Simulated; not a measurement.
# What SrHfO3 (Pm-3m) distorts into, part 2 of 2

Aim: this structure of SrHfO3 (Pm-3m) is to be tested for unstable modes, and one is followed downhill.

DFT PBEsol, scalar-relativistic, plane waves, PAW; PAW set soft_1.

So far, highest frequency on the path or at a solved wavevector (cm⁻¹): step 2 (response at finite wavevector) 866. Also lowest frequency on the path (cm⁻¹): step 2 -176.

### 4. The mode frozen in, largest atomic shift 0.45 Å

The atoms are moved along the unstable eigenvector, the largest shift by 0.45 Å, with the cell fixed.

Input file input.yaml:

```yaml
crystal:
  lattice:
    - [-4.1062438811, 0.0, 0.0]
    - [0.0, -4.1062438811, -4.1062438811]
    - [0.0, -4.1062438811, 4.1062438811]
  atoms:
    - { symbol: Sr, position: [0.5, 0.0, 0.5] }
    - { symbol: Sr, position: [0.5, 0.5, 0.0] }
    - { symbol: Hf, position: [1.0, 0.5, 0.5] }
    - { symbol: Hf, position: [1.0, 1.0, 1.0] }
    - { symbol: O, position: [0.5, 0.0, 0.0] }
    - { symbol: O, position: [0.5, 0.5, 0.5] }
    - { symbol: O, position: [1.0, 0.8047946022, 0.6952053978] }
    - { symbol: O, position: [1.0, 0.1952053978, 0.3047946022] }
    - { symbol: O, position: [0.0, 0.6952053978, 0.1952053978] }
    - { symbol: O, position: [0.0, 0.3047946022, 0.8047946022] }
kpoints:
  mp_grid: { grid: [6, 4, 4] }
hamiltonian:
  xc: pbesol
  pseudopotentials: { kind: paw, paw: { folder: soft_1 }, xc_functional: pbe }
scf:
  occupations: { method: gaussian, width: 0.02 }
output:
  forces: true
  stress: true
  eigenvalues: true
```

The run is started by

```
> dft run input.yaml --threads 4 --pin off --max-ram 10240MiB --backend cpu --events-out ev --progress --plain --runs-dir out
```

Numbers of over 12 decimals in the logs are rounded to 6 here.

What it wrote:

```text
[...]
Crystal: 10 atoms, lattice volume = 138.473 Å³
Basis set: ecut = 420 eV, 2713 PW (Γ), exchange–correlation on 60×80×80 points (8 copies of the dense FFT grid, shifted against one another)
Bands: 65, of which v1, the nominal top of the filled ones, is band 54 counted from 1 (53 counted from 0)
Symmetry: 16 space group operations
[...]
k-points: 24 of 96
[...]
k-point 0: bands = [... 50 lower, 9.4724, 9.9980, 10.0396, 10.0396, 13.8227, 13.8227, 14.3374, 14.8413, ... 5 higher]
  k-point 1: bands = [... 50 lower, 9.3451, 9.8000, 9.8163, 9.8617, 14.2088, 14.2372, 14.8793, 15.5006, ... 5 higher]
  k-point 2: bands = [... 50 lower, 9.5763, 9.5763, 9.8020, 9.8020, 15.0084, 15.0084, 15.3133, 15.3133, ... 5 higher]
  k-point 23: bands = [... 50 lower, 9.2657, 9.2657, 9.9831, 9.9831, 15.9065, 15.9065, 16.6800, 16.6800, ... 5 higher]
[key lines of the parts left out:]
SCF converged after 11 iterations
Free energy (F): -41565.795653 eV
Fermi energy:    11.998418 eV
P = ⅓ Tr σ = -3.1906 GPa (-31.906 kbar)
```

It took 4.9 s on 4 threads of Arm Neoverse V1, shared host; peak memory 0.59 GiB; 19 s of CPU time.

This step gave:

```yaml
pressure: -3.191 GPa
gap_on_the_k_mesh: 3.649 eV
energy_from_the_undistorted_cell: -23.52 meV/atom
```

The energy, extrapolated to zero smearing, is -23.52 meV/atom against the undistorted cell.

The run ends at a pressure of -3.19 GPa, with forces up to 0.14 eV/Å.

### 5. Energy along the mode, all amplitudes (two of the runs are shown above)

An imaginary frequency means negative curvature, so the energy should fall and then rise again as anharmonic terms take over.

This step gave:

```yaml
depth_at_the_lowest_point_sampled: 23.52 meV/atom
largest_atomic_shift_at_that_point: 0.45 Å
```

Energy from the parent against largest atomic shift:

| largest atomic shift (Å) | energy from the parent (meV/atom) |
| --- | --- |
| 0.000 | 0 |
| 0.040 | -0.501 |
| 0.080 | -1.97 |
| 0.140 | -5.75 |
| 0.220 | -12.7 |
| 0.320 | -21.4 |
| 0.450 | -23.5 |
| 0.600 | 5.50 |

Displacement at unit largest shift by atom:

| atom | x (Å) | y (Å) | z (Å) | size |
| --- | --- | --- | --- | --- |
| Sr1 | 0.00 | 0.00 | 0.00 | 0.00 |
| Sr2 | 0.00 | 0.00 | 0.00 | 0.00 |
| Hf3 | 0.00 | 0.00 | 0.00 | 0.00 |
| Hf4 | 0.00 | 0.00 | 0.00 | 0.00 |
| O5 | 0.00 | 0.00 | 0.00 | 0.00 |
| O6 | 0.00 | 0.00 | 0.00 | 0.00 |
| O7 | 0.00 | 0.00 | -1.00 | 1.00 |
| O8 | 0.00 | 0.00 | 1.00 | 1.00 |
| O9 | 0.00 | 1.00 | 0.00 | 1.00 |
| O10 | 0.00 | -1.00 | 0.00 | 1.00 |

The lowest of the steps tried is at 0.45 Å, 23.5 meV/atom below the parent; the bottom of the well need not coincide with a step.

### 6. Relaxing from the distorted cell

Starting from the lowest point found, all atoms and the cell are let go, so that strain and other modes of the same symmetry can join in.

input.yaml: that of step 4 with these lines changed.

```diff
@@ -22,3 +22,3 @@
 scf:
-  occupations: { method: gaussian, width: 0.02 }
+  occupations: { method: fixed }
 output:
@@ -27 +27,6 @@
   eigenvalues: true
+relax:
+  adjacent_minimum: "off"
+  f_tol: 0.002
+  max_steps: 120
+  cell: { stress_tol: 0.03 }
```

What it wrote:

```text
[...]
Crystal: 10 atoms, lattice volume = 138.473 Å³
Basis set: ecut = 420 eV, 2713 PW (Γ), exchange–correlation on 60×80×80 points (8 copies of the dense FFT grid, shifted against one another)
Bands: 65, of which v1, the nominal top of the filled ones, is band 54 counted from 1 (53 counted from 0)
Symmetry: 16 space group operations
[...]
k-points: 24 of 96
[...]
SCF iter   1: F=—  HF=-41568.212509 eV  |F-HF|=—  |Δ(HF+E_count)|=         —  Δρ=9.20e-2  dr2=9.38e0  ethr=3.10e-3  ⟨swp⟩=5.1  Hψ=5390  notcnv=0  defer=170
[...]
SCF iter  11: F=-41565.795653 eV  HF=-41565.795653 eV  |F-HF|=3.86e-9  |Δ(HF+E_count)|=   2.67e-8  Δρ=2.89e-6  dr2=1.10e-8  ethr=9.26e-11  ⟨swp⟩=18.1  Hψ=9826  notcnv=0
SCF 1 converged in 11 iterations: F = -41565.795653 eV  dr2 = 1.10e-8
[...]
relax step   1: F+E_penalty+E_count = -41565.79565257 eV  Δ(F+E_penalty+E_count) = +0.000e0 eV  max|allowed force component| = 1.426e-1 eV/Å  Δτ_max = 0.0000 Å  P = -3.191 GPa  Ω = 138.473 Å³  (11 SCF iters, dr2 threshold 1.00e-7 eV, accepted)
Crystal: 10 atoms, lattice volume = 134.322 Å³
Basis set: ecut = 420 eV, 2633 PW (Γ), exchange–correlation on 60×80×80 points (8 copies of the dense FFT grid, shifted against one another)
[...]
iter 1 solved again at ethr=1.65e-5 eV; its pass at ethr=3.10e-3 eV (dr2=1.79e-2 eV) is discarded
[...]
SCF iter   7: F=-41565.867002 eV  HF=-41565.867002 eV  |F-HF|=9.16e-8  |Δ(HF+E_count)|=   2.98e-8  Δρ=1.65e-5  dr2=3.24e-7  ethr=5.67e-10  ⟨swp⟩=5.9  Hψ=6727  notcnv=0
SCF 2 converged in 7 iterations: F = -41565.867002 eV  dr2 = 3.24e-7
relax step   2: F+E_penalty+E_count = -41565.86700155 eV  Δ(F+E_penalty+E_count) = -7.135e-2 eV  max|allowed force component| = 1.396e-2 eV/Å  Δτ_max = 0.0083 Å  P = +1.631 GPa  Ω = 134.322 Å³  energy of the carried Pulay correction = +9.931e-3 eV  (7 SCF iters, dr2 threshold 1.00e-6 eV, accepted)
Crystal: 10 atoms, lattice volume = 135.502 Å³
Basis set: ecut = 420 eV, 2649 PW (Γ), exchange–correlation on 60×80×80 points (8 copies of the dense FFT grid, shifted against one another)
[...]
SCF iter   6: F=-41565.871873 eV  HF=-41565.871873 eV  |F-HF|=3.12e-8  |Δ(HF+E_count)|=   1.17e-6  Δρ=7.43e-6  dr2=5.58e-8  ethr=9.26e-10  ⟨swp⟩=6.3  Hψ=7272  notcnv=0
SCF 3 converged in 6 iterations: F = -41565.871873 eV  dr2 = 5.58e-8
[...]
relax step   3: F+E_penalty+E_count = -41565.87187259 eV  Δ(F+E_penalty+E_count) = -4.871e-3 eV  max|allowed force component| = 1.163e-2 eV/Å  Δτ_max = 0.0044 Å  P = +0.069 GPa  Ω = 135.502 Å³  energy of the carried Pulay correction = +7.078e-3 eV  (6 SCF iters, dr2 threshold 1.00e-6 eV, accepted)
[...]
relax step   4: F+E_penalty+E_count = -41565.87186562 eV  Δ(F+E_penalty+E_count) = +6.976e-6 eV  max|allowed force component| = 3.075e-3 eV/Å  Δτ_max = 0.0017 Å  P = -0.003 GPa  Ω = 135.565 Å³  energy of the carried Pulay correction = +6.925e-3 eV  (4 SCF iters, dr2 threshold 2.05e-7 eV, accepted)
[...]
relax step   5: F+E_penalty+E_count = -41565.87185012 eV  Δ(F+E_penalty+E_count) = +1.550e-5 eV  max|allowed force component| = 6.360e-4 eV/Å  Δτ_max = 0.0008 Å  P = -0.003 GPa  Ω = 135.574 Å³  energy of the carried Pulay correction = +6.904e-3 eV  (6 SCF iters, dr2 threshold 5.91e-10 eV, accepted)
[...]
relax step   6: F+E_penalty+E_count = -41565.86640296 eV  Δ(F+E_penalty+E_count) = +5.447e-3 eV  max|allowed force component| = 9.125e-4 eV/Å  Δτ_max = 0.0000 Å  P = -0.084 GPa  Ω = 135.574 Å³  stress off target by 1.24e-1 GPa  SCF on the basis re-selected at this cell (its energy is not comparable with the rows above)  (7 SCF iters)
[...]
relax step   7: F+E_penalty+E_count = -41565.86662102 eV  Δ(F+E_penalty+E_count) = -2.181e-4 eV  max|allowed force component| = 1.293e-4 eV/Å  Δτ_max = 0.0008 Å  P = -0.002 GPa  Ω = 135.498 Å³  energy of the carried Pulay correction = +1.808e-4 eV  (4 SCF iters, dr2 threshold 3.83e-8 eV, accepted)
[...]
SCF iter   6: F=-41565.866447 eV  HF=-41565.866447 eV  |F-HF|=1.46e-11  |Δ(HF+E_count)|=  1.46e-11  Δρ=2.02e-7  dr2=2.39e-11  ethr=1.00e-12  ⟨swp⟩=17.5  Hψ=10275  notcnv=0
SCF 8 converged in 6 iterations: F = -41565.866447 eV  dr2 = 2.39e-11
relax step   8: F+E_penalty+E_count = -41565.86644722 eV  Δ(F+E_penalty+E_count) = +1.738e-4 eV  max|allowed force component| = 1.248e-4 eV/Å  Δτ_max = 0.0000 Å  P = -0.003 GPa  Ω = 135.498 Å³  stress off target by 4.86e-3 GPa  SCF on the basis re-selected at this cell (its energy is not comparable with the rows above)  (6 SCF iters)
[...]
SCF converged after 6 iterations
Free energy (F): -41565.866447 eV
[...]
Internal energy: -41565.866447 eV  (E = F + TS)
E sigma→0 (E₀):  -41565.866447 eV
Fermi energy:    10.457246 eV
[...]
--- Forces (eV/Å), atoms counted from 1 ---
  atom   1  Sr     0.00000000     0.00000000     0.00000000
  atom   2  Sr    -0.00000000     0.00000000     0.00000000
  atom   3  Hf    -0.00000000    -0.00000000    -0.00000000
  atom   4  Hf     0.00000000     0.00000000    -0.00000000
  atom   5  O      0.00000000     0.00000000    -0.00000000
  atom   6  O     -0.00000000     0.00000000     0.00000000
  atom   7  O     -0.00000000    -0.00000000    -0.00012477
  atom   8  O      0.00000000     0.00000000     0.00012477
  atom   9  O     -0.00000000     0.00012477     0.00000000
  atom  10  O      0.00000000    -0.00012477    -0.00000000
  max |Σ_I F_I| component: 8.94e-19 eV/Å
--- Stress (GPa, compression-positive) ---
        0.000842       0.000000      -0.000000
        0.000000      -0.004856      -0.000000
       -0.000000      -0.000000      -0.004856
  P = ⅓ Tr σ = -0.0030 GPa (-0.030 kbar)
--- Band table (eV; the first three rows and the last of 24) ---
  k-point 0: bands = [... 50 lower, 9.7928, 10.2893, 10.3958, 10.3958, 14.1245, 14.1245, 14.7840, 15.2979, ... 7 higher]
  k-point 1: bands = [... 50 lower, 9.6265, 10.1364, 10.1436, 10.1470, 14.5401, 14.5698, 15.3566, 15.9580, ... 7 higher]
  k-point 2: bands = [... 50 lower, 9.8540, 9.8540, 10.1277, 10.1277, 15.3920, 15.3920, 15.7433, 15.7433, ... 7 higher]
  k-point 23: bands = [... 50 lower, 9.6659, 9.6659, 10.2586, 10.2586, 16.4061, 16.4061, 16.9662, 16.9662, ... 7 higher]
--- Relaxed structure (6 steps of the walk, 6 accepted, 2 SCFs on fresh bases) ---
  F+E_penalty+E_count = -41565.86644722 eV   max|allowed force component| = 1.248e-4 eV/Å   (the final SCF, on the basis selected at the relaxed cell)
  cell:  # Å, volume = 135.4980 Å³
    - [-4.141610, 0, 0]
    - [0, -4.044518, -4.044518]
    - [0, -4.044518, 4.044518]
  atoms:
    - { symbol: Sr, position: [0.5, 0.0, 0.500000] }
    - { symbol: Sr, position: [0.5, 0.500000, 0.0] }
    - { symbol: Hf, position: [1.0, 0.500000, 0.500000] }
    - { symbol: Hf, position: [1.0, 1.000000, 1.000000] }
    - { symbol: O, position: [0.5, 0, 0] }
    - { symbol: O, position: [0.5, 0.500000, 0.500000] }
    - { symbol: O, position: [1.0, 0.805060, 0.694940] }
    - { symbol: O, position: [1.0, 0.194940, 0.305060] }
    - { symbol: O, position: [0, 0.694940, 0.194940] }
    - { symbol: O, position: [0, 0.305060, 0.805060] }
```

Wall time 34 s (4 threads); peak memory 0.61 GiB.

The steps of the relaxation:

| step | energy less that of the first step (eV) | largest force component (eV/Å) | pressure (GPa) | volume (Å³) |
| --- | --- | --- | --- | --- |
| 1 | 0.0000 | 0.1426 | -3.19 | 138.47 |
| 2 | -0.0713 | 0.0140 | 1.63 | 134.32 |
| 3 | -0.0762 | 0.0116 | 0.07 | 135.50 |
| 4 | -0.0762 | 0.0031 | 0.00 | 135.57 |
| 5 | -0.0762 | 0.0006 | 0.00 | 135.57 |
| 6* | -0.0707 | 0.0009 | -0.08 | 135.57 |
| 7 | -0.0710 | 0.0001 | 0.00 | 135.50 |
| 8* | -0.0708 | 0.0001 | 0.00 | 135.50 |

Relaxation steps marked * repeat the geometry before them on a plane-wave basis chosen anew for their cell, so energy and pressure can jump there.

Forces are held to the 16 operations that the run works with; a distortion that breaks them can't arise in this run.

| cell as run | before | after | change |
| --- | --- | --- | --- |
| a (Å) | 4.106 | 4.142 | +0.9 % |
| b (Å) | 5.807 | 5.720 | -1.5 % |
| c (Å) | 5.807 | 5.720 | -1.5 % |
| volume (Å³/atom) | 13.85 | 13.55 | -2.1 % |

This step gave:

| Item | Value |
| --- | --- |
| pressure | -0.002957 GPa |
| gap on the k-mesh | 3.667 eV |
| volume per atom | 13.55 Å³ |

The distorted start has space group P4/mbm; the relaxation ends in P4/mbm.

### 7. The new phase in its own primitive cell

The relaxed structure is symmetrised, reduced to its primitive cell and relaxed tightly, as its phonons need.

Input file input.yaml:

```yaml
crystal:
  lattice:
    - [5.7198123045, 0.0, 0.0]
    - [0.0, 5.7198123045, 0.0]
    - [0.0, 0.0, 4.1416104722]
  atoms:
    - { symbol: Sr, position: [0.0, 0.5, 0.5] }
    - { symbol: Sr, position: [0.5, 0.0, 0.5] }
    - { symbol: Hf, position: [0.5, 0.5, 0.0] }
    - { symbol: Hf, position: [0.0, 0.0, 0.0] }
    - { symbol: O, position: [0.0, 0.0, 0.5] }
    - { symbol: O, position: [0.5, 0.5, 0.5] }
    - { symbol: O, position: [0.8050600822, 0.6949399178, 0.0] }
    - { symbol: O, position: [0.1949399178, 0.3050600822, 0.0] }
    - { symbol: O, position: [0.6949399178, 0.1949399178, 0.0] }
    - { symbol: O, position: [0.3050600822, 0.8050600822, 0.0] }
kpoints:
  mp_grid: { grid: [4, 4, 6] }
hamiltonian:
  xc: pbesol
  pseudopotentials: { kind: paw, paw: { folder: soft_1 }, xc_functional: pbe }
scf:
  occupations: { method: fixed }
output:
  forces: true
  stress: true
  eigenvalues: true
relax:
  adjacent_minimum: "off"
  f_tol: 0.001
  max_steps: 60
  cell: { stress_tol: 0.01 }
```

What it wrote:

```text
[...]
Crystal: 10 atoms, lattice volume = 135.498 Å³
Basis set: ecut = 420 eV, 2649 PW (Γ), exchange–correlation on 80×80×60 points (8 copies of the dense FFT grid, shifted against one another)
Bands: 65, of which v1, the nominal top of the filled ones, is band 54 counted from 1 (53 counted from 0)
Symmetry: 16 space group operations
[...]
k-points: 24 of 96
[...]
- { symbol: Sr, position: [0.5, 0.0, 0.500000] }
    - { symbol: Hf, position: [0.5, 0.5, 0.0] }
    - { symbol: Hf, position: [0.0, 0.0, 0.0] }
    - { symbol: O, position: [0.0, 0.0, 0.500000] }
    - { symbol: O, position: [0.5, 0.5, 0.500000] }
    - { symbol: O, position: [0.8050600822, 0.6949399178, 0.0] }
    - { symbol: O, position: [0.194940, 0.3050600822, 0.0] }
    - { symbol: O, position: [0.6949399178, 0.194940, 0.0] }
    - { symbol: O, position: [0.3050600822, 0.8050600822, 0.0] }
[key lines of the parts left out:]
SCF converged after 8 iterations
Free energy (F): -41565.866447 eV
Fermi energy:    10.457246 eV
P = ⅓ Tr σ = -0.0030 GPa (-0.030 kbar)
```

Run time: 10 s. Hardware: 4 threads; peak memory 0.6 GiB.

Little changed from the start: no atom moved by 0.005 Å and no cell edge by 0.1 %.

Numbers from this step:

```
pressure           : -0.002962 GPa
direct gap on mesh : 3.729 eV
```

The largest force component left is 0.088 meV/Å and the pressure is -0.003 GPa, within the tolerances set. The cell now holds 13.55 Å³/atom.

### 8. The phases reached

The phases reached along the modes that were followed are set side by side.

Energies are those of the first relaxation, on the mesh of the frozen mode; space group, volume and gap are those of the last relaxation. Phases, by row:

| mode frozen in | space group | energy from parent (meV/atom) | volume (Å³/atom) | gap on mesh (eV) | lowest zone-centre optical mode (cm⁻¹) | largest shift (Å) |
| --- | --- | --- | --- | --- | --- | --- |
| parent | Pm-3m | 0 | 13.85 | 3.724 | – | – |
| q = (-0.5, -0.5, -0.5), 176i cm⁻¹ | I4/mcm | -38.23 | 13.51 | 4.093 | – | 0.464 |
| q = (-0.5, -0.5, -0.5), 176i cm⁻¹ | R-3c | -40.26 | 13.54 | 4.068 | – | 0.384 |
| q = (-0.5, -0.5, -0.5), 176i cm⁻¹ | Imma | -42.48 | 13.52 | 4.002 | – | 0.468 |
| q = (0, -0.5, -0.5), 164i cm⁻¹ | P4/mbm | -30.6 | 13.55 | 3.667 | – | 0.445 |

### 9. Summary of results

```yaml
unstable_mode_of_the_parent: q = (0, -0.5, -0.5), 164i cm⁻¹
depth_at_the_lowest_point_sampled: 23.5 meV/atom
largest_atomic_shift_at_that_point: 0.45 Å
space_group_reached_within_0p01_a: P4/mbm
energy_gained_over_the_parent_first_relaxation_on_the_mesh_of_the_frozen_mode: 30.6 meV/atom
volume_per_atom_phase_reached: 13.5 Å³
gap_on_the_k_mesh_phase_reached: 3.67 eV
```

In words: Along this mode the structure falls into P4/mbm, 30.6 meV/atom below the parent. At the parent's cell the well is 23.52 meV/atom deep on the steps tried, with its lowest point at a shift of 0.45 Å. Relaxing atoms and cell changes the gain by +7.08 meV/atom against the lowest step (energies at zero smearing). The modes of the phase reached were not computed on this path. Of the 4 patterns followed to their end from this parent, this one ends 11.9 meV/atom above the lowest, Imma. Each path keeps the symmetry of its pattern, so a lower phase may lie along a pattern not tried. Spin-orbit coupling is left out, which can matter for the heavy elements here. The PAW files were made for PBE and serve the other functionals too.

[Logs are printed without paths, hosts, clocks, repeated set-up lines and the standing remarks that a program may print on its own settings, such as how far it seeks lower states.]

[Hosts, paths, dates, database ids (printed as entryN), source tags and the programs' standing remarks are cut or masked in the printed files.]
